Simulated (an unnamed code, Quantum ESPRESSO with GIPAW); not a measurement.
# SrAl2B2O7: what the 11B spectrum says of the structure

A crystal of composition SrAl2B2O7 (one database entry, not always the ambient form) has the 11B spectrum and parameters below, calculated by GIPAW (PBEsol; quadrupolar values from a field gradient by the unnamed code; shifts against BF3.Et2O, scatter of the reference line 2 ppm; spans on the shift scale).

Simulated spectrum: 11B fast MAS, 18.8 T (256.9 MHz), central transition to second order, lines broadened by 0.5 ppm; rigid lattice, with dipolar and J couplings and satellite transitions left out.

(δ (ppm), intensity): (18.72, 0.00), (18.44, 0.00), (18.16, 0.01), (17.87, 0.01), (17.62, 0.01), (17.33, 0.02), (17.05, 0.06), (16.79, 0.28), (16.51, 0.88), (16.36, 1.00), (16.23, 0.93), (15.97, 0.72), (15.69, 0.61), (15.41, 0.56), (15.13, 0.54), (14.87, 0.55), (14.59, 0.59), (14.30, 0.71), (14.07, 0.82), (14.04, 0.81), (13.76, 0.49), (13.48, 0.17), (13.22, 0.11), (12.94, 0.10), (12.66, 0.09), (12.38, 0.08), (12.12, 0.07), (11.84, 0.04), (11.56, 0.01), (11.30, 0.00), (11.01, 0.00), (10.73, 0.00), (10.47, 0.00), (10.19, 0.00), (9.91, 0.00), (9.65, 0.00)

Most prominent maxima (ppm: height): 16.36: 1.00, 14.07: 0.82.

```
line  δ_iso (ppm)  relative area  span (ppm)   skew  |C_Q| (MHz)   η_Q
   A         17.3              1         0.5  -1.00         2.40  0.00
```

What coordination and symmetry does each B site have?

A: skew ±1 and η_Q = 0 point to an axis of order three or more.  The structure behind these values (space group R32; other structures could give like values):

```
line  surroundings  neighbours  bonds (Å)  site symmetry
   A           BO3           3      1.388              3
```

Measured cost of this study's runs, whether or not they are used above (PBEsol, SrAl2B2O7, 12 atoms, k-mesh 4×4×4), on shared hosts:

| program | run | cutoff | hardware | wall time |
| --- | --- | --- | --- | --- |
| unnamed code | SCF and fields at the nuclei | 420 eV | 4 threads of Arm Neoverse V2 | 2.6 s |

Each time is that of one step. Some steps read the files of earlier runs, which need not all be listed here.

[Banner, clock, file and message-heading lines were taken out of the pw.x and gipaw.x logs.]

[Logs are printed without paths, hosts, clocks, repeated set-up lines and the standing remarks that a program may print on its own settings, such as how far it seeks lower states.]

[Hosts, paths, dates, database ids (printed as entryN), source tags and the programs' standing remarks are cut or masked in the printed files.]

[This study's Quantum ESPRESSO runs used a patched development version (8.0dev).]
